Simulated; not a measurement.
# Pt_B (−1) in a 54-atom cell of BP (F-43m)

Aim: the structure, spin and electronic states of Pt_B in BP (F-43m) with charge −1. The model is a cell of 54 host atoms with 1 B taken out and 1 Pt put in.

Program: an electronic-structure code. Level of theory: plane-wave PAW DFT, r2SCAN and PBEsol; relaxation and single points of a defect supercell at fixed charge in a uniform background. Results are calculated unless marked as measured.

### 1. Starting point

The cell holds 54 atoms: 26 B, 27 P and 1 Pt. Its edges and angles: a = 9.623 Å, b = 9.623 Å, c = 9.623 Å, α = 60.0°, β = 60.0°, γ = 60.0°. It derives from BP (space group F-43m). Nearest the centre at fractional (0.667, 0.333, 0.667): Pt47 at 0.00 Å, P22 at 1.96 Å, P40 at 1.96 Å, P24 at 1.96 Å, P28 at 1.96 Å, B41 at 3.21 Å, B35 at 3.21 Å, B29 at 3.21 Å. The cell carries charge −1.

Screening for the image-charge correction: ε∞ = 9.31, ε0 = 9.42, computed on the host (DFPT, PBEsol, on the r2SCAN cell), and a cell off the functional's own equilibrium shifts the ionic part.

The cell's shortest repeat is 9.6 Å.

### 2. Geometry, r2SCAN

Each atom starts 0.05 Å or so off its site in a random direction: a symmetric start keeps its symmetry, and would miss off-centre moves and Jahn–Teller distortions. Forces are taken on a 2×2×2 shifted mesh. The cell holds 1 electron more than the neutral one, with a uniform background that keeps it neutral on the whole.

The input, qm1.relax/input.yaml:

```yaml
crystal:
  lattice:
    - [0.0, 6.80455623, 6.80455623]
    - [6.80455623, 0.0, 6.80455623]
    - [6.80455623, 6.80455623, 0.0]
  atoms:
    - { symbol: B, position: [0.0, 0.0, 0.0] }
    - { symbol: P, position: [0.25, 0.25, 0.25] }
    - { symbol: B, position: [0.0, 0.0, 0.33333333] }
    - { symbol: P, position: [0.25, 0.25, 0.58333333] }
    - { symbol: B, position: [0.0, 0.0, 0.66666667] }
    - { symbol: P, position: [0.25, 0.25, 0.91666667] }
    - { symbol: B, position: [0.0, 0.33333333, 0.0] }
    - { symbol: P, position: [0.25, 0.58333333, 0.25] }
    - { symbol: B, position: [0.0, 0.33333333, 0.33333333] }
    - { symbol: P, position: [0.25, 0.58333333, 0.58333333] }
    - { symbol: B, position: [0.0, 0.33333333, 0.66666667] }
    - { symbol: P, position: [0.25, 0.58333333, 0.91666667] }
    - { symbol: B, position: [0.0, 0.66666667, 0.0] }
    - { symbol: P, position: [0.25, 0.91666667, 0.25] }
    - { symbol: B, position: [0.0, 0.66666667, 0.33333333] }
    - { symbol: P, position: [0.25, 0.91666667, 0.58333333] }
    - { symbol: B, position: [0.0, 0.66666667, 0.66666667] }
    - { symbol: P, position: [0.25, 0.91666667, 0.91666667] }
    - { symbol: B, position: [0.33333333, 0.0, 0.0] }
    - { symbol: P, position: [0.58333333, 0.25, 0.25] }
    - { symbol: B, position: [0.33333333, 0.0, 0.33333333] }
    - { symbol: P, position: [0.58333333, 0.25, 0.58333333] }
    - { symbol: B, position: [0.33333333, 0.0, 0.66666667] }
    - { symbol: P, position: [0.58333333, 0.25, 0.91666667] }
    - { symbol: B, position: [0.33333333, 0.33333333, 0.0] }
    - { symbol: P, position: [0.58333333, 0.58333333, 0.25] }
    - { symbol: B, position: [0.33333333, 0.33333333, 0.33333333] }
    - { symbol: P, position: [0.58333333, 0.58333333, 0.58333333] }
    - { symbol: B, position: [0.33333333, 0.33333333, 0.66666667] }
    - { symbol: P, position: [0.58333333, 0.58333333, 0.91666667] }
    - { symbol: B, position: [0.33333333, 0.66666667, 0.0] }
    - { symbol: P, position: [0.58333333, 0.91666667, 0.25] }
    - { symbol: B, position: [0.33333333, 0.66666667, 0.33333333] }
    - { symbol: P, position: [0.58333333, 0.91666667, 0.58333333] }
    - { symbol: B, position: [0.33333333, 0.66666667, 0.66666667] }
    - { symbol: P, position: [0.58333333, 0.91666667, 0.91666667] }
    - { symbol: B, position: [0.66666667, 0.0, 0.0] }
    - { symbol: P, position: [0.91666667, 0.25, 0.25] }
    - { symbol: B, position: [0.66666667, 0.0, 0.33333333] }
    - { symbol: P, position: [0.91666667, 0.25, 0.58333333] }
    - { symbol: B, position: [0.66666667, 0.0, 0.66666667] }
    - { symbol: P, position: [0.91666667, 0.25, 0.91666667] }
    - { symbol: B, position: [0.66666667, 0.33333333, 0.0] }
    - { symbol: P, position: [0.91666667, 0.58333333, 0.25] }
    - { symbol: B, position: [0.66666667, 0.33333333, 0.33333333] }
    - { symbol: P, position: [0.91666667, 0.58333333, 0.58333333] }
    - { symbol: Pt, position: [0.66666667, 0.33333333, 0.66666667] }
    - { symbol: P, position: [0.91666667, 0.58333333, 0.91666667] }
    - { symbol: B, position: [0.66666667, 0.66666667, 0.0] }
    - { symbol: P, position: [0.91666667, 0.91666667, 0.25] }
    - { symbol: B, position: [0.66666667, 0.66666667, 0.33333333] }
    - { symbol: P, position: [0.91666667, 0.91666667, 0.58333333] }
    - { symbol: B, position: [0.66666667, 0.66666667, 0.66666667] }
    - { symbol: P, position: [0.91666667, 0.91666667, 0.91666667] }
  host:
    repeats: [3, 3, 3]
    atoms:
      - { symbol: B, position: [0.0, 0.0, 0.0] }
      - { symbol: P, position: [0.75, 0.75, 0.75] }
total_charge: -1
basis:
  ecutwfc: 500
  xc_grid: 2
hamiltonian:
  xc: r2scan
  pseudopotentials: { kind: paw, paw: { folder: soft_1 } }
kpoints:
  mp_grid: { grid: [2, 2, 2], shift: [0.5, 0.5, 0.5] }
scf:
  occupations: { method: fixed }
  max_iter: 80
output:
  forces: true
  charged_corrections:
    epsilon: 9.31
    static_epsilon: 9.42
    defect_position: [0.666667, 0.333333, 0.666667]
relax:
  f_tol: 0.02
  max_steps: 80
  random_displacement: { amplitude: 0.05, seed: 3085 }
checkpoint:
  write: "../qm1.relax.run"
  compress: false
  write_wavefunctions: true
  write_every: 100000
```

Launch:

```
dft run input.yaml --threads 4 --pin off --max-ram 7536MiB --backend cpu --events-out ev --progress --plain --runs-dir out
```

Numbers of over 12 decimals in the logs are rounded to 6 here.

What it wrote:

```text
[... repeated set-up lines and file paths are left out, and long positions are rounded to six places ...]
Engine: dft, aarch64-unknown-linux-gnu
Pseudopotentials: kind: paw
Pseudopotential: B, paw, valence charge 3, recommended cutoff 500 eV (meta_gga), soft_1/B.paw
Pseudopotential: P, paw, valence charge 5, recommended cutoff 500 eV (meta_gga), soft_1/P.paw
Pseudopotential: Pt, paw, valence charge 18, recommended cutoff 500 eV (meta_gga), soft_1/Pt.paw
Functional definition: r2SCAN
  parameter k0 = 0.174
  parameter k1 = 0.065
  parameter a1 = 4.9479
  exchange = r2scan_x(k0 = k0, k1 = k1, a1 = a1)
  correlation = r2scan_c
Crystal: 54 atoms, lattice volume = 630.129 Å³
Basis set: ecut = 500 eV, 16049 PW (Γ), exchange–correlation on 144×144×144 points (8 copies of the dense FFT grid, shifted against one another)
Bands: 170, of which v1, the nominal top of the filled ones, is band 116 counted from 1 (115 counted from 0)
Symmetry: 1 space group operations
k-points: 4 of 8 (time reversal used)
Non-local potential: B, projectors of the file, l = 0: 2, l = 1: 2, l = 2: 1
Non-local potential: P, projectors of the file, l = 0: 2, l = 1: 2, l = 2: 1
Non-local potential: Pt, projectors of the file, l = 0: 3, l = 1: 2, l = 2: 2, l = 3: 1
PAW form: soft (Blöchl's): semilocal exchange-correlation on the pseudo side does not see the compensation charge
PAW frozen core: B, regenerated for the run's functional (the file was generated under x = pbe(κ = 0.804, μ = 0.219515), c = pbe(β = 0.066725))
PAW frozen core: P, regenerated for the run's functional (the file was generated under x = pbe(κ = 0.804, μ = 0.219515), c = pbe(β = 0.066725))
PAW frozen core: Pt, regenerated for the run's functional (the file was generated under x = pbe(κ = 0.804, μ = 0.219515), c = pbe(β = 0.066725))
PAW one-centre angular grid: B, 302 points (default); XC on 223 of its mesh's 2233 points in the sphere
PAW one-centre angular grid: P, 302 points (default); XC on 160 Gauss nodes
PAW one-centre angular grid: Pt, 590 points (default); XC on 160 Gauss nodes
Initial density: superposition of atomic densities (chi_scale 0.1, normalization cell, long waves kept (reshape's long-wave potential 0.09 eV rms))
Initial wavefunctions: pseudopotential atomic-orbital guess
Functional: x = r2scan, c = r2scan; τ floored in thin density (d = 2e-4 eV/Å³)
SCF iter   1: F=—  HF=-37126.131738 eV  |F-HF|=—  |Δ(HF+E_count)|=         —  Δρ=9.32e-2  dr2=7.28e1  dr2_τ=6.44e0  ethr=3.10e-3  ⟨swp⟩=5.8  Hψ=2399  notcnv=0  defer=207
preconditioner: auto → Resta (q_TF=auto, 2.310 Å⁻¹)  ε∞=4.7  [insulator: Δε(μ)=0.030 eV  Ē_g=11.559 eV  n_scr=136 (ndim 8)  ℏωp=22.1 eV  f_vac=0.000  ε∞_Penn≈4.7]
SCF iter   2: F=—  HF=-37113.885471 eV  |F-HF|=—  |Δ(HF+E_count)|=    1.22e1  Δρ=4.42e-2  dr2=1.22e1  dr2_τ=1.60e0  ethr=3.10e-3  ⟨swp⟩=5.0  Hψ=1483  notcnv=0  defer=207
SCF iter   3: F=—  HF=-37112.686707 eV  |F-HF|=—  |Δ(HF+E_count)|=    1.20e0  Δρ=1.93e-2  dr2=2.29e0  dr2_τ=2.79e-1  ethr=3.10e-3  ⟨swp⟩=3.0  Hψ=1188  notcnv=0  defer=204
SCF iter   4: F=—  HF=-37112.609491 eV  |F-HF|=—  |Δ(HF+E_count)|=   7.72e-2  Δρ=4.47e-3  dr2=1.70e-1  dr2_τ=1.20e-2  ethr=9.86e-4  ⟨swp⟩=2.5  Hψ=842  notcnv=0  defer=206
SCF iter   5: F=—  HF=-37112.627521 eV  |F-HF|=—  |Δ(HF+E_count)|=   1.80e-2  Δρ=3.20e-3  dr2=1.21e-1  dr2_τ=5.96e-3  ethr=7.33e-5  ⟨swp⟩=3.2  Hψ=939  notcnv=0  defer=208
SCF iter   6: F=—  HF=-37112.618310 eV  |F-HF|=—  |Δ(HF+E_count)|=   9.21e-3  Δρ=1.11e-3  dr2=8.95e-3  dr2_τ=4.68e-4  ethr=5.20e-5  ⟨swp⟩=3.0  Hψ=777  notcnv=0  defer=208
SCF iter   7: F=—  HF=-37112.618628 eV  |F-HF|=—  |Δ(HF+E_count)|=   3.18e-4  Δρ=2.48e-4  dr2=2.86e-4  dr2_τ=2.83e-5  ethr=3.86e-6  ⟨swp⟩=2.5  Hψ=838  notcnv=0  defer=208
SCF iter   8: F=—  HF=-37112.618767 eV  |F-HF|=—  |Δ(HF+E_count)|=   1.39e-4  Δρ=8.63e-5  dr2=6.46e-5  dr2_τ=3.56e-6  ethr=1.23e-7  ⟨swp⟩=3.2  Hψ=1077  notcnv=0  defer=208
SCF iter   9: F=—  HF=-37112.618766 eV  |F-HF|=—  |Δ(HF+E_count)|=   8.46e-7  Δρ=3.38e-5  dr2=1.16e-5  dr2_τ=7.25e-7  ethr=2.79e-8  ⟨swp⟩=2.2  Hψ=782  notcnv=0  defer=208
SCF iter  10: F=-37112.618765 eV  HF=-37112.618765 eV  |F-HF|=7.86e-8  |Δ(HF+E_count)|=   7.16e-7  Δρ=7.50e-6  dr2=3.03e-7  dr2_τ=3.68e-8  ethr=4.31e-9  ⟨swp⟩=5.0  Hψ=1892  notcnv=0
SCF 1 converged in 10 iterations: F = -37112.618765 eV  dr2 = 3.03e-7
  greatest PAW one-centre occupation: 1.000 electrons in one spin orbital (limit 2), on the Pt atom at site 46 (counted from 0), in its partial waves of l = 0
relax step   1: F+E_penalty+E_count = -37112.61876504 eV  Δ(F+E_penalty+E_count) = +0.000e0 eV  max|allowed force component| = 8.291e0 eV/Å  Δτ_max = 0.0000 Å  (10 SCF iters, dr2 threshold 1.00e-5 eV, accepted)
[... the SCF cycles and remarks between the steps are left out from here to the last step ...]
relax step   2: F+E_penalty+E_count = -37117.12714518 eV  Δ(F+E_penalty+E_count) = -4.508e0 eV  max|allowed force component| = 1.491e0 eV/Å  Δτ_max = 0.1949 Å  (6 SCF iters, dr2 threshold 1.00e-4 eV, accepted)
relax step   3: F+E_penalty+E_count = -37117.63039284 eV  Δ(F+E_penalty+E_count) = -5.032e-1 eV  max|allowed force component| = 9.370e-1 eV/Å  Δτ_max = 0.1952 Å  (6 SCF iters, dr2 threshold 1.00e-4 eV, accepted)
relax step   4: F+E_penalty+E_count = -37117.86620420 eV  Δ(F+E_penalty+E_count) = -2.358e-1 eV  max|allowed force component| = 2.919e-1 eV/Å  Δτ_max = 0.0924 Å  (7 SCF iters, dr2 threshold 5.49e-5 eV, accepted)
relax step   5: F+E_penalty+E_count = -37117.87977439 eV  Δ(F+E_penalty+E_count) = -1.357e-2 eV  max|allowed force component| = 1.357e-1 eV/Å  Δτ_max = 0.0157 Å  (5 SCF iters, dr2 threshold 8.27e-6 eV, accepted)
relax step   6: F+E_penalty+E_count = -37117.88254075 eV  Δ(F+E_penalty+E_count) = -2.766e-3 eV  max|allowed force component| = 8.707e-2 eV/Å  Δτ_max = 0.0131 Å  (6 SCF iters, dr2 threshold 1.79e-6 eV, accepted)
relax step   7: F+E_penalty+E_count = -37117.85612825 eV  Δ(F+E_penalty+E_count) = +2.641e-2 eV  max|allowed force component| = 3.291e-1 eV/Å  Δτ_max = 0.1038 Å  (7 SCF iters, dr2 threshold 1.64e-6 eV, rejected (line search))
relax step   8: F+E_penalty+E_count = -37117.88485336 eV  Δ(F+E_penalty+E_count) = -2.313e-3 eV  max|allowed force component| = 2.948e-2 eV/Å  Δτ_max = 0.0228 Å  (9 SCF iters, accepted)
relax step   9: F+E_penalty+E_count = -37117.88514457 eV  Δ(F+E_penalty+E_count) = -2.912e-4 eV  max|allowed force component| = 2.541e-2 eV/Å  Δτ_max = 0.0240 Å  (7 SCF iters, accepted)
SCF iter   1: F=—  HF=-37117.878362 eV  |F-HF|=—  |Δ(HF+E_count)|=         —  Δρ=4.74e-4  dr2=9.73e-4  dr2_τ=1.73e-2  ethr=5.18e-6  ⟨swp⟩=6.0  Hψ=1378  notcnv=0  defer=208
SCF iter   2: F=—  HF=-37117.885721 eV  |F-HF|=—  |Δ(HF+E_count)|=   7.36e-3  Δρ=3.66e-4  dr2=5.96e-4  dr2_τ=2.53e-5  ethr=4.19e-7  ⟨swp⟩=3.0  Hψ=1187  notcnv=0  defer=208
SCF iter   3: F=—  HF=-37117.885698 eV  |F-HF|=—  |Δ(HF+E_count)|=   2.29e-5  Δρ=9.20e-5  dr2=1.01e-4  dr2_τ=1.42e-5  ethr=2.57e-7  ⟨swp⟩=2.2  Hψ=959  notcnv=0  defer=199
SCF iter   4: F=—  HF=-37117.885688 eV  |F-HF|=—  |Δ(HF+E_count)|=   1.01e-5  Δρ=2.81e-5  dr2=5.83e-6  dr2_τ=6.49e-7  ethr=4.35e-8  ⟨swp⟩=2.0  Hψ=681  notcnv=0  defer=198
SCF iter   5: F=—  HF=-37117.885446 eV  |F-HF|=—  |Δ(HF+E_count)|=   2.42e-4  Δρ=1.36e-5  dr2=1.94e-6  dr2_τ=2.85e-7  ethr=2.51e-9  ⟨swp⟩=3.0  Hψ=1014  notcnv=0  defer=198
SCF iter   6: F=—  HF=-37117.885446 eV  |F-HF|=—  |Δ(HF+E_count)|=   1.07e-7  Δρ=6.43e-6  dr2=3.41e-7  dr2_τ=4.56e-8  ethr=8.34e-10  ⟨swp⟩=2.8  Hψ=963  notcnv=0  defer=198
SCF iter   7: F=-37117.885446 eV  HF=-37117.885446 eV  |F-HF|=8.15e-10  |Δ(HF+E_count)|=   1.87e-8  Δρ=1.81e-6  dr2=1.84e-8  dr2_τ=8.74e-10  ethr=4.31e-11  ⟨swp⟩=6.0  Hψ=2100  notcnv=0
SCF 10 converged in 7 iterations: F = -37117.885446 eV  dr2 = 1.84e-8
relax step  10: F+E_penalty+E_count = -37117.88544566 eV  Δ(F+E_penalty+E_count) = -3.011e-4 eV  max|allowed force component| = 5.230e-3 eV/Å  Δτ_max = 0.0106 Å  (7 SCF iters, accepted)
NSCF: frozen V_eff on 4 k-points
the band table was solved once a step of the walk had ended and its energy, with any forces and stress, was formed, with the checks that follow a solve (3861 applications of the Hamiltonian). They found nothing against the state; [...]
iter 1 solved again at ethr=7.91e-12 eV; its pass at ethr=3.10e-3 eV (dr2=1.83e-8 eV) is discarded
SCF iter   1: F=—  HF=-37117.885446 eV  |F-HF|=—  |Δ(HF+E_count)|=         —  Δρ=1.81e-6  dr2=1.84e-8  dr2_τ=8.74e-10  ethr=7.91e-12  ⟨swp⟩=1.0  Hψ=1896  notcnv=0
SCF iter   2: F=-37117.885446 eV  HF=-37117.885446 eV  |F-HF|=1.57e-9  |Δ(HF+E_count)|=   1.36e-9  Δρ=9.94e-7  dr2=5.30e-9  dr2_τ=2.98e-10  ethr=7.91e-12  ⟨swp⟩=4.0  Hψ=1436  notcnv=0
SCF 11 converged in 2 iterations: F = -37117.885446 eV  dr2 = 5.30e-9
NSCF: frozen V_eff on 4 k-points
the band table was solved once a step of the walk had ended and its energy, with any forces and stress, was formed, with the checks that follow a solve (2496 applications of the Hamiltonian). They found nothing against the state; [...]
SCF converged after 2 iterations
Free energy (F): -37117.885446 eV
Harris-Foulkes:  -37117.885446 eV  (|F-HF|=1.57e-9)
Internal energy: -37117.885446 eV  (E = F + TS)
E sigma→0 (E₀):  -37117.885446 eV
Fermi energy:    11.273753 eV
--- Per-component energies (eV) ---
  E_band       = 214.127287
  E_kinetic    = 3852.224601
  E_local      = -4975.632984  (includes V_loc(G=0)·N_el)
  E_nonlocal   = 1252.164333
  E_hartree    = 1886.193944
  E_xc         = -2949.188493
  E_vxc        = -3231.038065  (∫ρ·V_xc dr)
  E_paw        = -26865.542967  (= ΣΔE_a)
  E_vpaw       = -609.437271  (= ΣTr[D̂ρ^β])
  E_aug_tail   = 0.000733  (compensation charges beyond the density's cutoff)
  E_vtau       = 153.458171  (kinetic-family band-sum trace: ∫τ·v_τ [+ j·A + Jᵃ·Aᵃ] dr)
  E_ewald      = -9314.940758
  E_core_change = -3.163855  (= ΣΔE_core)
  E_smearing   = -0.000000  (= −TS)
  E_closure    = 0.000000  (closes the sum)
  E_deformation_potential = -16.723700  (in the stress; not in F)
  Σ components = -37117.885446   (vs F -37117.885446, Δ=0.00e0)
--- Forces (eV/Å), atoms counted from 1 ---
  atom   1  B      0.00017991     0.00067326    -0.00047881
  atom   2  P      0.00066724     0.00193937    -0.00394818
  [... 19 atoms left out ...]
  atom  22  P     -0.00141161     0.00108728     0.00332679
  [... 1 atom left out ...]
  atom  24  P      0.00030131    -0.00045202     0.00359961
  atom  25  B      0.00063984     0.00026956     0.00022961
  [... 2 atoms left out ...]
  atom  28  P      0.00104031     0.00033384     0.00008251
  atom  29  B     -0.00061691    -0.00085571     0.00024265
  [... 5 atoms left out ...]
  atom  35  B      0.00031934    -0.00245213     0.00246931
  [... 4 atoms left out ...]
  atom  40  P     -0.00349871     0.00334114     0.00112153
  atom  41  B     -0.00094119    -0.00091639     0.00071418
  [... 3 atoms left out ...]
  atom  45  B      0.00007252     0.00060396    -0.00162122
  [... 1 atom left out ...]
  atom  47  Pt    -0.00154620    -0.00529405     0.00002271
  [... 7 atoms left out ...]
  max |Σ_I F_I| component: 6.45e-3 eV/Å
--- Charged-cell corrections in eV (Makov–Payne, q = -1.000 e, ε = 9.420) ---
  F (periodic)     = -37117.885446  (uncorrected; the corrections below are reported, never added to it)
  E_corr1          = +0.257494  (monopole, q²α_M/2εL)
  F Makov-Payne    = -37117.627952  (F + E_corr1; no measured alignment; for a localised charge, not one spread in a band: unchecked)
  no potential alignment in this run, which stands beside a crystal: run the host's input off dft write-host-input, and read the two finished runs by dft place-levels (neither reads a slab, a wire or a sheet, whose cell leaves a vacuum)
--- Band table (eV) ---
  k-point 0: bands = ["-90.7777", "-44.4798", "-44.4423", "-44.3330", [... 162 left out ...] "16.1916", "16.2603", "16.4614", "16.5187"]
  k-point 1: bands = ["-90.7777", "-44.4798", "-44.4423", "-44.3330", [... 162 left out ...] "16.1383", "16.1975", "16.2580", "16.3117"]
  [... further k-points left out ...]
--- Relaxed structure (10 steps of the walk, 9 accepted, 0 SCFs on fresh bases) ---
  F+E_penalty+E_count = -37117.88544566 eV   max|allowed force component| = 5.230e-3 eV/Å
  atoms:
    - { symbol: B, position: [0.001107, -6.0893841311828595e-5, 0.000607] }
    - { symbol: P, position: [0.250689, 0.249918, 0.250189] }
    [... 19 atoms left out ...]
    - { symbol: P, position: [0.569684, 0.234206, 0.569265] }
    [... 1 atom left out ...]
    - { symbol: P, position: [0.581090, 0.243537, 0.936069] }
    - { symbol: B, position: [0.334674, 0.333166, 0.000566] }
    [... 2 atoms left out ...]
    - { symbol: P, position: [0.575164, 0.616536, 0.574596] }
    - { symbol: B, position: [0.328189, 0.332725, 0.665871] }
    [... 5 atoms left out ...]
    - { symbol: B, position: [0.331527, 0.670625, 0.666540] }
    [... 4 atoms left out ...]
    - { symbol: P, position: [0.936387, 0.243677, 0.580644] }
    - { symbol: B, position: [0.666464, -0.005496, 0.665998] }
    [... 3 atoms left out ...]
    - { symbol: B, position: [0.666327, 0.332717, 0.327748] }
    [... 1 atom left out ...]
    - { symbol: Pt, position: [0.656976, 0.338304, 0.656651] }
    [... 7 atoms left out ...]
```

Wall time 3.9 min (4 threads of Arm Neoverse V2, shared host); peak memory 3.1 GiB.

Step by step:

```
step  energy less that of the first step (eV)  largest force component (eV/Å)
   1                                   0.0000                          8.2913
   2                                  -4.5084                          1.4906
   3                                  -5.0116                          0.9370
   4                                  -5.2474                          0.2919
   5                                  -5.2610                          0.1357
   6                                  -5.2638                          0.0871
   7                                  -5.2374                          0.3291
   8                                  -5.2661                          0.0295
   9                                  -5.2664                          0.0254
  10                                  -5.2667                          0.0052
```

Relaxation step 7 was tried and not accepted.

The atoms that moved most (Å, from the sites as typed, ahead of the random displacement, the mean shift of all atoms taken out):

```
atom      dx      dy      dz  length
 P22  -0.205  -0.190  -0.205   0.346
 P28   0.165  -0.116   0.166   0.261
 P24   0.087   0.116  -0.064   0.158
 P40  -0.063   0.115   0.086   0.157
Pt47  -0.036  -0.135  -0.037   0.145
 B41  -0.043  -0.007  -0.043   0.062
 B29  -0.011  -0.042  -0.044   0.061
 B45  -0.044  -0.041  -0.011   0.061
```

The largest force component ends at 0.0052 eV/Å, within the tolerance of 0.02 eV/Å. The energy fell by 5.27 eV, counted from the randomly displaced start.

Neighbours of Pt47 at the end:

```
atom  distance (Å)
 P22         2.192
 P28         2.194
 P40         2.201
 P24         2.201
 B29         3.147
 B45         3.148
 B35         3.168
 B51         3.169
 B25         3.209
  B9         3.211
 B41         3.220
```

[end of part 1 of 2]

[Logs are printed without paths, hosts, clocks, repeated set-up lines and the standing remarks that a program may print on its own settings, such as how far it seeks lower states.]

[Hosts, paths, dates, database ids (printed as entryN), source tags and the programs' standing remarks are cut or masked in the printed files.]

[A defect's name tells the site on which it was built; relaxed atoms can leave that site.]

[For some hosts the program warned that the k-mesh of the response run may be too coarse for force constants and the static dielectric constant; such warnings are not shown here.]
